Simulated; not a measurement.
**The substitutional impurity Hf_Ga in Ga2O3 (C2/m) at charge −1**

Wanted: the geometry of Hf_Ga at charge −1 in Ga2O3 (C2/m), and the states that it brings. We take a cell of 120 host atoms with 1 Ga taken out and 1 Hf put in.

Calculated with an electronic-structure code; plane-wave PAW DFT, r2SCAN; relaxation and single points of a defect supercell at fixed charge in a uniform background.

**1. Set-up**

The cell holds 120 atoms: 47 Ga, 72 O and 1 Hf. Its edges and angles: a = 12.253 Å, b = 9.117 Å, c = 11.616 Å, α = 90.0°, β = 103.8°, γ = 90.0°. It derives from Ga2O3 (space group C2/m). Nearest the centre at fractional (0.591, 0.500, 0.397): Hf48 at 0.00 Å, O78 at 1.83 Å, O90 at 1.84 Å, O50 at 1.84 Å, O56 at 1.87 Å, Ga88 at 3.04 Å, Ga8 at 3.04 Å, Ga42 at 3.28 Å. The cell carries charge −1.

The host's dielectric constants go in as inputs: (4.07, 4.18, 4.18) for the electrons alone, principal values (10.78, 10.83, 13.86) with the ions, computed on the host (DFPT, PBEsol, on the r2SCAN cell), and a cell off the functional's own equilibrium shifts the ionic part.

The cell's shortest repeat is 9.1 Å.

**2. Relaxation, r2SCAN**

Each atom starts 0.05 Å or so off its site in a random direction: a symmetric start keeps its symmetry, and would miss off-centre moves and Jahn–Teller distortions. Forces are taken at one point at (¼, ¼, ¼). The cell holds 1 electron more than the neutral one, with a uniform background that keeps it neutral on the whole.

Contents of qm1.relax/input.yaml:

```yaml
crystal:
  lattice:
    - [12.25319083, 0.0, -0.00523009]
    - [0.0, 3.03896096, 0.0]
    - [-1.38346229, 0.0, 5.64095242]
  atoms:
    - { symbol: Ga, position: [0.34129147, 0.0, 0.68554557] }
    - { symbol: Ga, position: [0.84129147, 0.5, 0.68554557] }
    - { symbol: Ga, position: [0.15870853, 0.5, 0.31445443] }
    - { symbol: Ga, position: [0.65870853, 0.0, 0.31445443] }
    - { symbol: Ga, position: [0.4094761, 0.5, 0.2051927] }
    - { symbol: Ga, position: [0.9094761, 0.0, 0.2051927] }
    - { symbol: Ga, position: [0.0905239, 0.0, 0.7948073] }
    - { symbol: Ga, position: [0.5905239, 0.5, 0.7948073] }
    - { symbol: O, position: [0.003746, 0.5, 0.74380369] }
    - { symbol: O, position: [0.503746, 0.0, 0.74380369] }
    - { symbol: O, position: [0.496254, 0.0, 0.25619631] }
    - { symbol: O, position: [0.996254, 0.5, 0.25619631] }
    - { symbol: O, position: [0.32666853, 0.5, 0.43647625] }
    - { symbol: O, position: [0.82666853, 0.0, 0.43647625] }
    - { symbol: O, position: [0.17333147, 0.0, 0.56352375] }
    - { symbol: O, position: [0.67333147, 0.5, 0.56352375] }
    - { symbol: O, position: [0.16419004, 0.0, 0.10911846] }
    - { symbol: O, position: [0.66419004, 0.5, 0.10911846] }
    - { symbol: O, position: [0.33580996, 0.5, 0.89088154] }
    - { symbol: O, position: [0.83580996, 0.0, 0.89088154] }
  supercell: [1, 3, 2]
  defects: [{ substitution: { at: 47, symbol: Hf } }]
total_charge: -1
basis:
  ecutwfc: 500
  xc_grid: 2
hamiltonian:
  xc: r2scan
  pseudopotentials: { kind: paw, paw: { folder: soft_1 } }
kpoints:
  mp_grid: { grid: [1, 1, 1], shift: [0.25, 0.25, 0.25] }
scf:
  occupations: { method: fixed }
  max_iter: 100
output:
  forces: true
  charged_corrections:
    epsilon: [4.07, 4.18, 4.18]
    static_epsilon: [[11.02, 0.0, -0.83], [0.0, 10.83, 0.0], [-0.83, 0.0, 13.62]]
relax:
  f_tol: 0.02
  max_steps: 80
  random_displacement: { amplitude: 0.05, seed: 1084 }
checkpoint:
  write: "../qm1.relax.run"
  compress: false
  write_wavefunctions: true
  write_every: 100000
```

On the command line:

```bash
$ dft run input.yaml --threads 32 --pin off --max-ram 56524MiB --backend cuda --events-out ev --progress --plain --runs-dir out --max-vram 78GiB
```

Numbers of over 12 decimals in the logs are rounded to 6 here.

The log of the run:

```text
[... repeated set-up lines and file paths are left out, and long positions are rounded to six places ...]
Engine: dft, aarch64-unknown-linux-gnu
Pseudopotentials: kind: paw
Pseudopotential: Ga, paw, valence charge 13, recommended cutoff 500 eV (meta_gga), soft_1/Ga.paw
Pseudopotential: O, paw, valence charge 6, recommended cutoff 500 eV (meta_gga), soft_1/O.paw
Pseudopotential: Hf, paw, valence charge 26, recommended cutoff 500 eV (meta_gga), soft_1/Hf.paw
Functional definition: r2SCAN
  parameter k0 = 0.174
  parameter k1 = 0.065
  parameter a1 = 4.9479
  exchange = r2scan_x(k0 = k0, k1 = k1, a1 = a1)
  correlation = r2scan_c
[...]
Crystal: 120 atoms, lattice volume = 1260.180 Å³
Basis set: ecut = 500 eV, 32007 PW (Γ), exchange–correlation on 180×144×180 points (8 copies of the dense FFT grid, shifted against one another)
Bands: 655, of which v1, the nominal top of the filled ones, is band 535 counted from 1 (534 counted from 0)
Symmetry: 1 space group operations
k-points: 1
Non-local potential: Ga, projectors of the file, l = 0: 2, l = 1: 2, l = 2: 3, l = 3: 1
Non-local potential: O, projectors of the file, l = 0: 2, l = 1: 2, l = 2: 1
Non-local potential: Hf, projectors of the file, l = 0: 3, l = 1: 2, l = 2: 2, l = 3: 3
PAW form: soft (Blöchl's): semilocal exchange-correlation on the pseudo side does not see the compensation charge
PAW frozen core: Ga, regenerated for the run's functional (the file was generated under x = pbe(κ = 0.804, μ = 0.219515), c = pbe(β = 0.066725))
PAW frozen core: O, regenerated for the run's functional (the file was generated under x = pbe(κ = 0.804, μ = 0.219515), c = pbe(β = 0.066725))
PAW frozen core: Hf, regenerated for the run's functional (the file was generated under x = pbe(κ = 0.804, μ = 0.219515), c = pbe(β = 0.066725))
PAW one-centre angular grid: Ga, 590 points (default); XC on 160 Gauss nodes
PAW one-centre angular grid: O, 302 points (default); XC on 160 Gauss nodes
PAW one-centre angular grid: Hf, 974 points (default); XC on 224 Gauss nodes
Initial density: superposition of atomic densities (chi_scale 0.1, normalization cell, long waves kept (reshape's long-wave potential 0.52 eV rms))
Initial wavefunctions: pseudopotential atomic-orbital guess
[...]
Functional: x = r2scan, c = r2scan; τ floored in thin density (d = 2e-4 eV/Å³)
SCF iter   1: F=—  HF=-234896.700702 eV  |F-HF|=—  |Δ(HF+E_count)|=         —  Δρ=1.31e-1  dr2=1.62e2  dr2_τ=1.03e1  ethr=3.10e-3  ⟨swp⟩=4.0  Hψ=1933  notcnv=0  defer=114
preconditioner: auto → Resta (q_TF=auto, 2.655 Å⁻¹)  ε∞=4.0  [insulator: Δε(μ)=0.570 eV  Ē_g=19.664 eV  n_scr=390 (ndim 8)  ℏωp=34.1 eV  f_vac=0.000  ε∞_Penn≈4.0]
SCF iter   2: F=—  HF=-234867.871509 eV  |F-HF|=—  |Δ(HF+E_count)|=    2.88e1  Δρ=5.89e-2  dr2=2.16e1  dr2_τ=2.78e0  ethr=3.10e-3  ⟨swp⟩=5.0  Hψ=1276  notcnv=0  defer=117
[...]
SCF iter  10: F=-234864.124939 eV  HF=-234864.124939 eV  |F-HF|=3.07e-7  |Δ(HF+E_count)|=   6.78e-7  Δρ=1.22e-5  dr2=1.48e-6  dr2_τ=9.05e-8  ethr=9.35e-10  ⟨swp⟩=4.0  Hψ=2047  notcnv=0
SCF 1 converged in 10 iterations: F = -234864.124939 eV  dr2 = 1.48e-6
  greatest PAW one-centre occupation: 0.999 electrons in one spin orbital (limit 2), on the Hf atom at site 47 (counted from 0), in its partial waves of l = 3
relax step   1: F+E_penalty+E_count = -234864.12493941 eV  Δ(F+E_penalty+E_count) = +0.000e0 eV  max|allowed force component| = 5.159e0 eV/Å  Δτ_max = 0.0000 Å  (10 SCF iters, dr2 threshold 1.00e-5 eV, accepted)
[... the SCF cycles and remarks between the steps are left out from here to the last step ...]
relax step   2: F+E_penalty+E_count = -234866.90218332 eV  Δ(F+E_penalty+E_count) = -2.777e0 eV  max|allowed force component| = 1.194e0 eV/Å  Δτ_max = 0.1106 Å  (7 SCF iters, dr2 threshold 1.00e-4 eV, accepted)
[...]
SCF 3 converged in 7 iterations: F = -234867.606427 eV  dr2 = 3.72e-5
relax step   3: F+E_penalty+E_count = -234867.60642696 eV  Δ(F+E_penalty+E_count) = -7.042e-1 eV  max|allowed force component| = 2.068e0 eV/Å  Δτ_max = 0.2000 Å  (7 SCF iters, dr2 threshold 8.91e-5 eV, accepted)
[...]
SCF 4 converged in 6 iterations: F = -234867.753557 eV  dr2 = 5.93e-5
[...]
SCF 5 converged in 7 iterations: F = -234867.771722 eV  dr2 = 4.92e-7
[...]
SCF 6 converged in 8 iterations: F = -234867.775813 eV  dr2 = 6.88e-8
[...]
SCF 7 converged in 6 iterations: F = -234867.776011 eV  dr2 = 9.07e-8
[...]
SCF 8 converged in 6 iterations: F = -234867.776339 eV  dr2 = 3.83e-7
[...]
SCF 9 converged in 2 iterations: F = -234867.776339 eV  dr2 = 9.20e-8
[...]
SCF 10 converged in 2 iterations: F = -234867.776339 eV  dr2 = 3.65e-8
[...]
- { symbol: Ga, position: [0.157356, 0.499769, 0.657448] }
    - { symbol: Ga, position: [0.660041, 0.330065, 0.665867] }
    - { symbol: Ga, position: [0.408570, 0.499865, 0.604998] }
    - { symbol: Ga, position: [0.907096, 0.333231, 0.601840] }
    - { symbol: Ga, position: [0.091122, 0.333291, 0.897884] }
    - { symbol: Ga, position: [0.588167, 0.499994, 0.896935] }
    - { symbol: O, position: [0.004174, 0.499970, 0.872801] }
    - { symbol: O, position: [0.502308, 0.332935, 0.872066] }
    - { symbol: O, position: [0.497304, 0.333653, 0.627679] }
    - { symbol: O, position: [0.994512, 0.499749, 0.626351] }
    - { symbol: O, position: [0.325945, 0.499869, 0.719269] }
    - { symbol: O, position: [0.827255, 0.332411, 0.720578] }
    - { symbol: O, position: [0.172262, 0.333224, 0.781034] }
    - { symbol: O, position: [0.673483, 0.499911, 0.784701] }
    - { symbol: O, position: [0.165121, 0.333553, 0.554946] }
    - { symbol: O, position: [0.670165, 0.499828, 0.564735] }
    - { symbol: O, position: [0.334095, 0.500077, 0.944806] }
    - { symbol: O, position: [0.836139, 0.332863, 0.946296] }
    - { symbol: Ga, position: [0.336799, 0.669128, 0.342435] }
    - { symbol: Ga, position: [0.840079, 0.833245, 0.342994] }
    - { symbol: Ga, position: [0.158775, 0.833718, 0.156482] }
    - { symbol: Ga, position: [0.660168, 0.667850, 0.151954] }
    - { symbol: Ga, position: [0.409419, 0.832698, 0.103335] }
    - { symbol: Ga, position: [0.911085, 0.666917, 0.102659] }
    - { symbol: Ga, position: [0.090606, 0.667678, 0.398395] }
    - { symbol: Ga, position: [0.593955, 0.840210, 0.399445] }
    - { symbol: O, position: [0.001951, 0.832889, 0.373160] }
    - { symbol: O, position: [0.502764, 0.674621, 0.372883] }
    - { symbol: O, position: [0.497441, 0.665475, 0.129579] }
    - { symbol: O, position: [0.997205, 0.833752, 0.128803] }
    - { symbol: O, position: [0.326392, 0.832797, 0.219335] }
    - { symbol: O, position: [0.827696, 0.667392, 0.217878] }
    - { symbol: O, position: [0.172251, 0.666059, 0.281838] }
    - { symbol: O, position: [0.672726, 0.832782, 0.280916] }
    - { symbol: O, position: [0.165145, 0.666343, 0.055126] }
    - { symbol: O, position: [0.664887, 0.834593, 0.053476] }
    - { symbol: O, position: [0.334021, 0.833399, 0.446589] }
    - { symbol: O, position: [0.829374, 0.663600, 0.444186] }
    - { symbol: Ga, position: [0.339646, 0.667352, 0.842632] }
    - { symbol: Ga, position: [0.842889, 0.833901, 0.844709] }
    - { symbol: Ga, position: [0.157979, 0.833038, 0.656865] }
    - { symbol: Ga, position: [0.659989, 0.669685, 0.665830] }
    - { symbol: Ga, position: [0.409260, 0.833140, 0.603526] }
    - { symbol: Ga, position: [0.907004, 0.666287, 0.601838] }
    - { symbol: Ga, position: [0.091118, 0.666605, 0.897854] }
    - { symbol: Ga, position: [0.588792, 0.833987, 0.897307] }
    - { symbol: O, position: [0.004442, 0.833455, 0.872829] }
    - { symbol: O, position: [0.502324, 0.667124, 0.872062] }
    - { symbol: O, position: [0.497268, 0.666022, 0.627794] }
    - { symbol: O, position: [0.994911, 0.832240, 0.626424] }
    - { symbol: O, position: [0.326308, 0.833079, 0.718873] }
    - { symbol: O, position: [0.827212, 0.667092, 0.720633] }
    - { symbol: O, position: [0.172273, 0.666731, 0.781009] }
    - { symbol: O, position: [0.673333, 0.834184, 0.783441] }
    - { symbol: O, position: [0.165088, 0.665896, 0.554889] }
    - { symbol: O, position: [0.665443, 0.832124, 0.556676] }
    - { symbol: O, position: [0.334979, 0.833134, 0.946253] }
    - { symbol: O, position: [0.836073, 0.667089, 0.946327] }
```

Run time: 14 s. Hardware: 1 × NVIDIA GB200 with 32 threads of Arm Neoverse V2, shared host; peak memory 2.5 GiB; 45 s of CPU time.

The steps of the relaxation:

```
step  energy less that of the first step (eV)  largest force component (eV/Å)
   1                                   0.0000                          5.1589
   2                                  -2.7772                          1.1943
   3                                  -3.4815                          2.0678
   4                                  -3.6286                          0.2294
   5                                  -3.6468                          0.0710
   6                                  -3.6509                          0.0385
   7                                  -3.6511                          0.0372
   8                                  -3.6514                          0.0120
   9                                  -3.6514                          0.0119
```

The atoms that moved most (Å, from the sites as typed, ahead of the random displacement, the mean shift of all atoms taken out):

```
 atom      dx      dy      dz  length
  O78   0.048   0.000   0.109   0.119
  O56   0.069   0.003  -0.091   0.114
 Ga64  -0.005  -0.029   0.092   0.097
Ga104  -0.005   0.029   0.092   0.096
  O50  -0.018  -0.079   0.006   0.081
 O100  -0.073  -0.027  -0.019   0.080
  O60  -0.072   0.029  -0.019   0.080
  Ga8   0.040  -0.065   0.018   0.079
```

The largest force component ends at 0.0119 eV/Å, within the tolerance of 0.02 eV/Å. The energy fell by 3.65 eV, counted from the randomly displaced start.

Neighbours of Hf48 at the end:

```
atom  distance (Å)
 O78         1.927
 O50         1.932
 O90         1.932
 O56         1.962
 Ga8         3.099
Ga88         3.108
 O60         3.176
O100         3.181
```

**3. Single point**

The relaxed structure is kept and the sampling changed to a 2×2×2 shifted mesh. This run also reports how far each state near the gap is spread.

The sampling is now a 2×2×2 shifted mesh.

Contents of qm1.point/input.yaml:

```yaml
crystal:
  checkpoint: "../qm1.relax.run"
  host: checkpoint
total_charge: -1
basis:
  ecutwfc: 500
  xc_grid: 2
hamiltonian:
  xc: r2scan
  pseudopotentials: { kind: paw, paw: { folder: soft_1 } }
kpoints:
  mp_grid: { grid: [2, 2, 2], shift: [0.5, 0.5, 0.5] }
scf:
  occupations: { method: fermi_dirac, width: 0.01 }
  max_iter: 100
output:
  forces: true
  eigenvalues: true
  charged_corrections:
    epsilon: [4.07, 4.18, 4.18]
    static_epsilon: [[11.02, 0.0, -0.83], [0.0, 10.83, 0.0], [-0.83, 0.0, 13.62]]
    defect_position: [0.590524, 0.5, 0.397404]
  eigenstates: { localisation: true }
  populations: true
  band_densities: [{ bands: [v1, v1] }, { bands: [c1, c1] }]
  write_density: true
  write_potential: true
  volumetric_format: npy
checkpoint:
  read: "../qm1.relax.run"
  write: "../qm1.point.run"
  compress: false
  write_wavefunctions: false
  write_every: 100000
```

The log of the run:

```text
crystal.checkpoint: the structure is that of <dir>, a `relax` run, at its step 9: its result, under r2scan at a charge of -1 e; 120 atoms read, 0 with a starting moment; crystal.structure_sha256 for t [...]
[...]
Crystal: 120 atoms, lattice volume = 1260.180 Å³
Basis set: ecut = 500 eV, 32007 PW (Γ), exchange–correlation on 180×144×180 points (8 copies of the dense FFT grid, shifted against one another)
Bands: 655, of which v1, the nominal top of the filled ones, is band 535 counted from 1 (534 counted from 0)
[...]
SCF iter   2: F=—  HF=-234867.925055 eV  |F-HF|=—  |Δ(HF+E_count)|=   1.87e-3  Δρ=2.79e-4  dr2=2.73e-4  dr2_τ=1.88e-5  ethr=8.27e-8  ⟨swp⟩=1.0  Hψ=2620  notcnv=0
[...]
SCF iter   5: F=—  HF=-234867.929752 eV  |F-HF|=—  |Δ(HF+E_count)|=   4.03e-7  Δρ=3.82e-6  dr2=1.60e-7  dr2_τ=8.08e-9  ethr=1.31e-10  ⟨swp⟩=2.0  Hψ=4760  notcnv=0
SCF iter   6: F=-234867.929752 eV  HF=-234867.929752 eV  |F-HF|=5.88e-9  |Δ(HF+E_count)|=   8.32e-9  Δρ=1.07e-6  dr2=1.26e-8  dr2_τ=1.33e-9  ethr=9.35e-12  ⟨swp⟩=10.5  Hψ=18898  notcnv=0
SCF 1 converged in 6 iterations: F = -234867.929752 eV  dr2 = 1.26e-8
[...]
SCF converged after 6 iterations
[...]
--- Löwdin populations: 120 sites ---
[...]
spilling = 0.002688 (of n_electrons = 1070.000000)
--- Band densities, each state counted as filled ---
[...]
```

Wall time 7.6 s (1 × NVIDIA GB200 with 32 threads); peak memory 4.1 GiB; 81 s of CPU time.

Reading the cycles: dr2 is the Hartree energy of the density residual (eV), the measure of convergence; HF is the Harris–Foulkes estimate of the energy, which meets the free energy F at convergence.

Under r2SCAN at a 2×2×2 shifted mesh the largest force component on this structure is 0.05 eV/Å.

States next to the filling edge at the first k-point, on the run's own zero (eigenstates.tsv). The participation number counts the atoms that a state is spread over, of 120; bands count from 0.

```
spin  band  energy (eV)  occupation  participation  largest share on  share
both   529        7.710        2.00           42.9               O79   0.05
both   530        7.729        2.00           15.6               O11   0.13
both   531        7.762        2.00           25.8               O69   0.09
both   532        7.781        2.00           23.2               O12   0.09
both   533        7.822        2.00           48.3               O37   0.04
both   534       11.772        2.00          116.9               Ga8   0.01
both   535       12.578        0.00          116.2              Ga88   0.01
both   536       12.736        0.00          117.3               Ga8   0.01
both   537       13.402        0.00           94.8              Hf48   0.05
both   538       13.518        0.00            4.1              Hf48   0.48
both   539       13.705        0.00           89.8               Ga8   0.03
```

Under r2SCAN at the first k-point of a 2×2×2 shifted mesh, the highest filled state is spread over 117 of 120 atoms, and the lowest empty one, 0.81 eV above it, is spread over 116 of 120 atoms.

From the caveats of place-levels on the r2SCAN run of this state at a 2×2×2 shifted mesh, each cut to its opening words:

- charge −1: it parts from the run at its places by a charge that spreads by about 5.6 Å along one vector (2.1 Å or more is wide), by its potential at epsilon [4.07, 4.18, [...]
- charge −1: a band-filling correction moves a carrier to the host's band edge, which changes its energy by -1.502 eV
- charge −1: its alignment with the host at atomic sites is doubtful: the mean over the far sites moves by -0.0727 eV from their farther parts to their nearer, more than [...]

**4. Outcome**

- charge: −1
- total moment: none, the run has no spin polarisation
- energy gained in the first finished relaxation of this state as set up: 3.65 eV, from the randomly displaced start
- largest displacement from the ideal sites: 0.12 Å
- neighbours of Hf48: O 1.93, O 1.93, O 1.93, O 1.96, Ga 3.10, Ga 3.11 Å
- move of Hf48 off its site: 0.04 Å
- highest filled state at the first k-point: spread over 117 of 120 atoms
- lowest empty state at the first k-point: 0.81 eV above it, spread over 116 of 120 atoms

In words: At charge −1 the cell relaxes by 3.65 eV from its start (a figure that depends in part on that start) in its first finished relaxation; after the last one (r2SCAN) atoms stand up to 0.12 Å from the ideal sites; at the first k-point the highest filled state is spread over 117 of 120 atoms and the lowest empty one lies 0.81 eV above it. place-levels (r2SCAN) holds charge −1 at 0 μB (lowest) and 2 μB (0.93 eV over the lowest), and puts (0/−1) at 3.04 eV (with band filling) (no change of the lowest state) above the valence top, with a gap of 3.04 eV. The energy fell by 3.651 eV from the randomly displaced start; against the sites as typed, O78 ends farthest off, by 0.12 Å, once the mean shift is taken out. Against a neutral run at the same places, place-levels reads the difference in charge as wide (5.62 Å where it is widest against the cell, wide from 2.06 Å); the carrier so read can be that of either run. Under r2SCAN at a 2×2×2 shifted mesh, the place-levels run that reads this state adds a band-filling term of -1.50 eV, which it does where it finds carriers beyond a band edge of the host. Limits: r2SCAN makes the gap too small and tends to spread out bound carriers; spin–orbit coupling, which can matter with heavy atoms, is left out.

[Logs are printed without paths, hosts, clocks, repeated set-up lines and the standing remarks that a program may print on its own settings, such as how far it seeks lower states.]

[Hosts, paths, dates, database ids (printed as entryN), source tags and the programs' standing remarks are cut or masked in the printed files.]

[A defect's name tells the site on which it was built; relaxed atoms can leave that site.]

[For some hosts the program warned that the k-mesh of the response run may be too coarse for force constants and the static dielectric constant; such warnings are not shown here.]
